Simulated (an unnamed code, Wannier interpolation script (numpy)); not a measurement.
# TiAu: cost and accuracy of the Hall conductivities

Aim: repeat the whole chain for TiAu with tighter settings, and see what each step buys.

Program: the unnamed code. Level of theory: PBEsol, plane waves, spinors with spin–orbit coupling; Wannier interpolation. Results are calculated unless marked as measured.

### 1. The structure

Symmetry: Pm-3m, No. 221, cubic system. The conventional cell has a = 3.254 Å, b = 3.254 Å, c = 3.254 Å, α = 90.00°, β = 90.00°, γ = 90.00°. Ti has 8 Au at 2.82 Å nearest. Nearest to Au lie 8 Ti at 2.82 Å. Farther neighbours are not listed.

The cell is taken from the Crystallography Open Database. 

### 2. The state with spin–orbit coupling, the unnamed code

Without spin–orbit coupling the anomalous Hall conductivity of a collinear magnet vanishes, so the run uses two-component states. It also sets the energy scale for the windows of the Wannier step. With the coupling on, the direction of the moments lowers the symmetry and decides which components may be finite. A path through the zone is solved too, as a test for the model.

Starting order: parallel moments, majority spin along (0.00, 0.00, 1.00).

File input.yaml:

```yaml
crystal:
  lattice:
    - [3.254, 0.0, 0.0]
    - [0.0, 3.254, 0.0]
    - [0.0, 0.0, 3.254]
  atoms:
    - { symbol: Ti, position: [0.5, 0.5, 0.5], spin: 1.0, spin_axis: [0.0, 0.0, 1.0] }
    - { symbol: Au, position: [0.0, 0.0, 0.0] }
kpoints:
  mp_grid: { grid: [5, 5, 5] }
  band_path:
    path:
      - [0.0, 0.0, 0.0]
      - [0.0, 0.5, 0.0]
      - [0.5, 0.5, 0.0]
      - [0.0, 0.0, 0.0]
      - [0.5, 0.5, 0.5]
      - [0.0, 0.5, 0.0]
    npoints: 15
scf:
  occupations: { method: fermi_dirac, width: 0.05 }
  n_extra_bands: 23
  max_iter: 120
hamiltonian:
  xc: pbesol
  pseudopotentials: { kind: nc_fr }
magnetization:
  noncollinear: true
  spin_orbit: true
basis:
  ecutwfc: 800.0
output:
  write_bands: true
  eigenvalues: true
checkpoint:
  write: ck
```

The run is started by

```
$ dft run input.yaml --threads 2 --pin off --max-ram 5120MiB --backend cpu --events-out ev --progress --plain --runs-dir out
```

Numbers of over 12 decimals in the logs are rounded to 6 here.

What it wrote:

```text
Warning: basis.ecutwfc = 800 eV is below the records' recommended 1142.878222 eV, and the density's cutoff is lower with it unless basis.ecutrho_ratio is high enough to keep the records' density cutoff: compare with a run at a higher cutoff
scf.n_extra_bands = 23 over 31 filled bands (N_el = 31.0): the run solves 54 bands
Engine: dft, aarch64-unknown-linux-gnu
Pseudopotentials: kind: nc_fr
[...]
k-point 0: bands = [... 27 lower, 13.5295, 17.2163, 17.2170, 17.9479, 17.9497, 19.0113, 19.0425, 19.0880, ... 19 higher]
  k-point 1: bands = [... 27 lower, 13.4851, 16.8600, 17.2246, 17.6021, 17.8410, 18.2295, 18.3497, 18.5549, ... 19 higher]
  k-point 2: bands = [... 27 lower, 13.5328, 15.7535, 15.9533, 16.2216, 16.9987, 17.3871, 17.5333, 17.7311, ... 19 higher]
  k-point 17: bands = [... 27 lower, 14.4148, 15.7742, 15.8829, 16.1605, 16.2900, 18.7861, 18.7974, 19.6229, ... 19 higher]
[key lines of the parts left out:]
SCF converged after 16 iterations
Magnetization: |M| = 0.7907 μB,  M = (-0.0000, +0.0000, +0.7907) μB
Free energy (F): -5632.091401 eV
Fermi energy:    17.226535 eV
```

It took 48 s on 2 threads of Arm Neoverse V1, shared host; peak memory 0.55 GiB; 94 s of CPU time.

Read from the output:

* Fermi energy: 17.23 eV
* magnetization: 0.7907 μB

The run ends ferromagnetic, in the typed pattern.

The cutoff lies under the one recommended for these potentials, to save time; total energies need not be converged at it.

### 3. Wannier functions

Hall sums need up to millions of k-points, far too many to solve directly. Wannier functions carry the Hamiltonian from a coarse mesh to any point. States in the frozen window are kept exactly on the mesh, and the wide outer window gives the s and p orbitals states to project on.

Trial orbitals: Ti 4s, Ti 4p, Ti 3d, Au 6s, Au 6p and Au 5d (36 spinor functions). The windows are counted from the Fermi energy of the run before: outer to 37.3 eV above it, frozen to 2.0 eV.

input.yaml, the sections that differ from step 2:

```yaml
kpoints:
  mp_grid: { grid: [5, 5, 5] }
checkpoint:
  read: ck
  post_process_only: true
output:
  wannier:
    kmesh: [4, 4, 4]
    projections:
      - { species: Ti, l: s, shell: 4 }
      - { species: Ti, l: p, shell: 4 }
      - { species: Ti, l: d, shell: 3 }
      - { species: Au, l: s, shell: 6 }
      - { species: Au, l: p, shell: 6 }
      - { species: Au, l: d, shell: 5 }
    seedname: w
    disentanglement:
      window: [8.32, 54.52]
      frozen_window: [8.32, 19.23]
      conv_tol: 1.0e-07
      mix: 0.5
    minimise: true
    conv_tol: 1.0e-05
    max_iter: 1500
    write_tb: true
    ahc: { kmesh: [16, 16, 16], sigma_tolerance_s_per_cm: 50.0 }
# crystal, scf, hamiltonian, magnetization, basis: as in step 2
```

What it wrote:

```text
[...]
Ti: the file doesn't list 4p, so it is added from the neutral free atom
Au: the file doesn't list 6p, so it is added from the neutral free atom
[...]
Crystal: 2 atoms, lattice volume = 34.455 Å³
Basis set: ecut = 800 eV, 1791 PW (Γ)
Bands: 54, of which v1, the nominal top of the filled ones, is band 31 counted from 1 (30 counted from 0)
Symmetry: 8 space group operations + 8 with time reversal
[...]
WARN: <dir> 272 periodic images of 164 elements of H(R) lie 4.88e-4 to 1.95e-3 Å beyond their element's nearest image, near the 9.77e-4 Å window within which an element is shared among its images; whether they share it moves the interpolated H(k) by 2.4e-3 eV (Frobenius norm, root mean square over the Brillouin zone); at the model's own mesh points H(k) does not change
[key lines of the parts left out:]
Magnetization: |M| = 0.7907 μB,  M = (+0.0000, -0.0000, +0.7907) μB
Free energy (F): -5632.091401 eV
Fermi energy:    17.226535 eV
```

Wall time 2.5 min (2 threads); peak memory 0.84 GiB.

Numbers from this step:

* gauge-invariant spread: 27.90 Å²
* total spread: 33.90 Å²
* line searches of the spread: 35
* subspace iterations: 82
* mean miss of frozen states between mesh points: 0.004103 eV

The run warns that some states missed the solver's threshold; the test on the path below shows whether that reached the model.

### 4. Berry-phase sums

Now the model is summed over the zone. Several meshes show the convergence; the finer ones use the symmetry of the state to skip equivalent points.

A script picks the subspace from the projections, lowers the spread by a short descent, and takes spin and orbital operators from the orthonormalised projections. Pairs of states closer than 0.02 eV are damped in the spin and orbital sums (the key broadening serves the optics alone). Meshes are rounded to multiples of the Wannier mesh, and the results are averaged over the point group, which imposes its zeros and equalities. The tops of the windows are set anew from the energies on the Wannier mesh. The key l_leaves_out drops the listed p shells from the orbital operator. Vectors are given as (σ_yz, σ_zx, σ_xy). The axis is that of the majority spin, which the programs print as a positive magnetization (up less down electrons); the magnetic moment of electrons points against their spin, so papers that count along it give the other sign.

File berry.in:

```
seed = w
model = projections
fermi_energy = 17.22654
temperature = 300
threads = 2
electrons = 15
moments = 0.000 0.000 0.526  0.000 0.000 0.064
meshes = 16 16 16  36 36 36  56 56 56
reduce_mesh = true
outer_window = 8.32 53.49
frozen_window = 8.32 19.23
subspace_iterations = 15
spread_steps = 150
start = atomic
l_leaves_out = 2 5  # p shells of the metals
broadening = 0.05
plane = -0.5 -0.0 -0.5  1 0 0  0 0 1
plane_points = 61
node_window = 0.2
node_mesh = 14
tight_binding_limit = true
bands_file = bands.tsv
path = 0 0 0  0 0.5 0  0.5 0.5 0  0 0 0  0.5 0.5 0.5  0 0.5 0
check_window = 1.5
```

The run is started by

```
$ python berry.py berry.in
```

What it wrote:

```text
Wannier interpolation of Berry-phase quantities

 bands 88, functions 36, k-points 64 (4 4 4), neighbours 6
 states in the outer window: 62 to 71; frozen: 18 to 22
 subspace: Omega_I = 28.2387 A^2 after 15 iterations; least singular value of the projections 6.30e-02; spread descent 41 steps; share on the trial orbitals 0.9860
 total spread 45.8121 A^2
   n      centre (A)                     spread (A^2)
   1    1.6270    1.6270    1.6270     1.5664
   2    1.6270    1.6270    1.6270     1.5738
   3    1.6270    1.6270    1.6270     2.0179
   4    1.6270    1.6270    1.6270     2.0515
   5    1.6270    1.6270    1.6270     2.0182
   6    1.6270    1.6270    1.6270     2.0487
[...]
sums are averaged over 16 operations of the point group (8 with time reversal)
 Fermi level of the model for 15 electrons at 300 K: 17.2140 eV (-13 meV from the typed one)

 bands on the path within 1.5 eV of the Fermi level: miss against the run's own, r.m.s. 11.5 meV, largest 53 meV (905 levels)
 model ready after 11 s

 anomalous Hall conductivity at the Fermi level (S/cm)
   mesh            T = 0: yz          zx          xy    |  T: yz          zx          xy       seconds   points summed
   16   16   16          0.0         0.0      -535.8  |         0.0         0.0      -555.5       6.0      4096
   36   36   36          0.0         0.0     -1083.3  |         0.0         0.0      -910.4       7.0      4800
   56   56   56          0.0         0.0     -1462.6  |         0.0         0.0      -757.1      26.4     18432
 mesh 16 16 16: spin Hall z:xy x:yz y:zx     555.8     438.6     334.9; orbital    2989.1    3147.0    2836.8; Nernst   0.000   0.000  -0.327
 mesh 36 36 36: spin Hall z:xy x:yz y:zx     631.6     384.5     327.1; orbital    3014.1    3143.7    2899.6; Nernst   0.000   0.000   0.986
 mesh 56 56 56: spin Hall z:xy x:yz y:zx     597.2     394.1     329.8; orbital    3010.4    3112.2    2867.8; Nernst   0.000   0.000  -0.311
 without the off-diagonal position elements, mesh 36 36 36, at T:         0.0         0.0      -914.1
 largest part removed by the averaging on the shifted mesh 16 16 16 (noise of model and mesh): ahc 20, shc 69, ohc 69

 at the Fermi level, T = 300 K: states below 14.999, density of states 2.774 /eV a cell
 anomalous Nernst conductivity yz zx xy (A/(m K)):     0.000     0.000    -0.311
 plasma energies xx yy zz (eV):    3.959    3.959    3.991
 spin moment of the model (muB):    0.000    0.000    0.862
 orbital moment about the atoms (muB):   0.0000   0.0000   0.0440
 spin Hall conductivity ((hbar/e) S/cm); rows current, columns field
   x         0.0        0.0        0.0
             0.0        0.0      394.1
             0.0     -329.8        0.0
   y         0.0        0.0     -394.1
             0.0        0.0        0.0
           329.8        0.0        0.0
   z         0.0      597.2        0.0
          -597.2        0.0        0.0
             0.0        0.0        0.0
 orbital (atom-centred) Hall conductivity ((hbar/e) S/cm); rows current, columns field
   x         0.0        0.0        0.0
             0.0        0.0     3112.2
             0.0    -2867.8        0.0
   y         0.0        0.0    -3112.2
             0.0        0.0        0.0
          2867.8        0.0        0.0
   z         0.0     3010.4        0.0
         -3010.4        0.0        0.0
             0.0        0.0        0.0
[...]
curvature map on 61 x 61 points: largest |Omega| x y z (A^2)      149.7        0.1      124.4

 touching points of neighbouring bands within 0.2 eV: 40 found (8 s; the search isn't exhaustive)
    k (fractional)              lower band  E-EF (eV)  Chern number
   0.0000   0.0000   0.0069       13       0.003 line or unresolved
   0.0000   0.5000  -0.4931       15       0.018 line or unresolved
  -0.5000   0.0000  -0.4931       15       0.018 line or unresolved
  -0.2733   0.2973   0.0000       14      -0.142 line or unresolved
   0.2975  -0.2730   0.0000       14      -0.143 line or unresolved
   0.5000   0.0000   0.0185       17       0.099 line or unresolved
   0.0000   0.5000   0.0185       17       0.099 line or unresolved
   0.2197   0.2197   0.2183       13      -0.040       -1
   0.0000   0.0000  -0.0069       13       0.003 line or unresolved
  -0.2197  -0.2197   0.2183       13      -0.040       -1
  -0.2197  -0.2197  -0.2183       13      -0.040       +1
  -0.2110   0.2458   0.2104       13      -0.054       +1
   0.2458  -0.2110   0.2104       13      -0.054       +1
   0.2110   0.2458  -0.2104       13      -0.054       -1
   0.0930  -0.4999  -0.1238       16       0.077 line or unresolved
   0.4999   0.0930  -0.1238       16       0.077 line or unresolved
  -0.1150   0.4155   0.1116       16       0.147 line or unresolved
   0.4155  -0.1150   0.1116       16       0.148 line or unresolved
  -0.0002  -0.0002  -0.2877       15       0.102 line or unresolved
  -0.2110   0.2458  -0.2104       13      -0.054       -1
   0.2458  -0.2110  -0.2104       13      -0.054       -1
   0.1134  -0.1134  -0.4179       16       0.144 line or unresolved
  -0.1134   0.1134  -0.4179       16       0.144 line or unresolved
   0.1150  -0.4155   0.1116       16       0.147 line or unresolved
  -0.4155   0.1150   0.1116       16       0.148 line or unresolved
   0.1134   0.1134  -0.4178       16       0.144 line or unresolved
   0.0001   0.3108   0.3107       15      -0.029 line or unresolved
   0.3108   0.0000   0.3107       15      -0.029 line or unresolved
   0.2331   0.1482  -0.5000       15      -0.040 line or unresolved
   0.1477   0.2337   0.5000       15      -0.039 line or unresolved
   0.3066   0.2594   0.0000       14      -0.172 line or unresolved
   0.1134   0.1134   0.4178       16       0.144 line or unresolved
  -0.4999  -0.0930   0.1238       16       0.077 line or unresolved
  -0.0930   0.4999   0.1238       16       0.077 line or unresolved
   0.4156   0.1150   0.1116       16       0.147 line or unresolved
   0.1150   0.4155   0.1116       16       0.148 line or unresolved
  -0.1134   0.1134   0.4179       16       0.144 line or unresolved
   0.1134  -0.1134   0.4179       16       0.144 line or unresolved
  -0.2779  -0.2934   0.0000       14      -0.136 line or unresolved
  -0.3489   0.0278   0.5000       15       0.160 line or unresolved

 done after 67 s
```

Elapsed: 68 s, on 2 threads; peak memory 0.32 GiB; 1.9 min of CPU time.

The model follows the run's bands within 1.5 eV of the Fermi energy to 11 meV r.m.s. and 53 meV at worst, inside the 50 and 400 meV that were set as limits.

On the meshes from coarse to fine the Hall conductivity along the spin axis at 300 K reads -555, -910 and -757 S/cm. The last step changes it by about 20 %, so the sum is not converged.

On the meshes from coarse to fine the spin Hall component z:xy at 300 K reads 556, 632 and 597 (hbar/e) S/cm. The last step changes it by about 6 %.

T = 300 K, mesh [56, 56, 56]. The anomalous Hall conductivity, xy by shift of the Fermi energy, zero at the neutral filling:

shift of the Fermi energy (eV), anomalous Hall conductivity, xy (S/cm) and a bar from the least value:
```
    -1.50        197 ####################
    -1.40        112 ##################
    -1.35         88 ##################
    -1.25         53 #################
    -1.20         39 #################
    -1.10         17 ################
    -1.00          0 ################
    -0.95         -4 ################
    -0.85          4 ################
    -0.75         39 #################
    -0.70         72 #################
    -0.60        194 ####################
    -0.55        195 ####################
    -0.45        294 ######################
    -0.35        365 #######################
    -0.30        412 ########################
    -0.20        442 #########################
    -0.10       -119 #############
    -0.05       -640 ##
     0.00       -757 
     0.05       -638 ##
     0.10       -517 #####
     0.20       -182 ############
     0.30        107 ##################
     0.35        332 #######################
     0.45        592 ############################
     0.55        685 ##############################
     0.60        449 #########################
     0.70        130 ##################
     0.75         38 #################
     0.85        159 ###################
     0.95        370 #######################
     1.00        489 ##########################
     1.10        367 #######################
     1.20        411 ########################
     1.25        306 ######################
     1.35        226 ####################
     1.40        223 ####################
     1.50        157 ###################
```

T = 300 K, mesh [56, 56, 56]. Table of spin Hall conductivity, z:xy by shift of the Fermi energy, zero at the neutral filling:

shift of the Fermi energy (eV), spin Hall conductivity, z:xy ((hbar/e) S/cm) and a bar from the least value:
```
    -1.50        262 ###############
    -1.40        210 ############
    -1.35        194 ############
    -1.25        174 ###########
    -1.20        167 ##########
    -1.10        162 ##########
    -1.00        160 ##########
    -0.95        160 ##########
    -0.85        150 ##########
    -0.75        129 #########
    -0.70        118 ########
    -0.60         61 ######
    -0.55         43 #####
    -0.45         -9 ##
    -0.35        -23 ##
    -0.30        -19 ##
    -0.20         67 ######
    -0.10        336 ##################
    -0.05        534 ###########################
     0.00        597 ##############################
     0.05        583 #############################
     0.10        522 ###########################
     0.20        292 ################
     0.30        123 ########
     0.35         74 ######
     0.45         34 ####
     0.55         44 #####
     0.60         43 #####
     0.70         11 ###
     0.75        -10 ##
     0.85        -63 
     0.95         71 ######
     1.00        141 #########
     1.10         98 #######
     1.20         74 ######
     1.25         77 ######
     1.35        116 ########
     1.40        171 ###########
     1.50        202 ############
```

### 5. Self-consistent run, the unnamed code

The chain is run anew with the cutoff, the self-consistent mesh and the top of the frozen window raised together, so their effects aren't told apart.

Starting order: parallel moments, majority spin along (0.00, 0.00, 1.00).

input.yaml, the sections that differ from step 3:

```yaml
kpoints:
  mp_grid: { grid: [7, 7, 7] }
  band_path:
    path:
      - [0.0, 0.0, 0.0]
      - [0.0, 0.5, 0.0]
      - [0.5, 0.5, 0.0]
      - [0.0, 0.0, 0.0]
      - [0.5, 0.5, 0.5]
      - [0.0, 0.5, 0.0]
    npoints: 15
basis:
  ecutwfc: 910.0
output:
  write_bands: true
  eigenvalues: true
checkpoint:
  write: ck
# crystal, scf, hamiltonian, magnetization: as in step 3
```

The run is started by

```
$ dft run input.yaml --threads 2 --pin off --max-ram 5120MiB --backend cpu --events-out ev --progress --plain --runs-dir out
```

What it wrote:

```text
[...]
Crystal: 2 atoms, lattice volume = 34.455 Å³
Basis set: ecut = 910 eV, 2109 PW (Γ)
Bands: 54, of which v1, the nominal top of the filled ones, is band 31 counted from 1 (30 counted from 0)
Symmetry: 8 space group operations + 8 with time reversal
[...]
k-points: 40 of 343 (time reversal used)
[...]
k-point 0: bands = [... 27 lower, 13.5209, 17.1862, 17.1871, 18.0918, 18.0931, 18.9785, 19.0127, 19.0589, ... 19 higher]
  k-point 1: bands = [... 27 lower, 13.4881, 16.9939, 17.2210, 17.9063, 18.0737, 18.4963, 18.6173, 18.9092, ... 19 higher]
  k-point 2: bands = [... 27 lower, 13.4756, 16.5362, 16.8736, 17.3932, 17.4717, 17.7963, 17.8849, 18.2529, ... 19 higher]
  k-point 39: bands = [... 27 lower, 14.8454, 15.5187, 15.6262, 15.9398, 16.1022, 18.8807, 18.8863, 19.9293, ... 19 higher]
[key lines of the parts left out:]
SCF converged after 17 iterations
Magnetization: |M| = 1.0919 μB,  M = (-0.0000, +0.0000, +1.0919) μB
Free energy (F): -5632.219995 eV
Fermi energy:    17.261054 eV
```

It took 82 s on 2 threads; peak memory 0.64 GiB.

This step gave:

- Fermi energy: 17.26 eV
- magnetization: 1.092 μB

The run ends ferromagnetic, in the typed pattern.

Against the run before, the free energy moves by -64 meV an atom.

(Part 1 of 3 ends here.)

[Logs and program files are shortened in this print: banners, set-up blocks, solver, clock and traceback lines can be left out without a mark of their own.]

[Logs are printed without paths, hosts, clocks, repeated set-up lines and the standing remarks that a program may print on its own settings, such as how far it seeks lower states.]

[Hosts, paths, dates, database ids (printed as entryN), source tags and the programs' standing remarks are cut or masked in the printed files.]

[Where a cell is said to come from a database of computed structures, the database is the Materials Project.]

[Lattice constants of own cells that a recipe calls measured were typed without a cited source.]
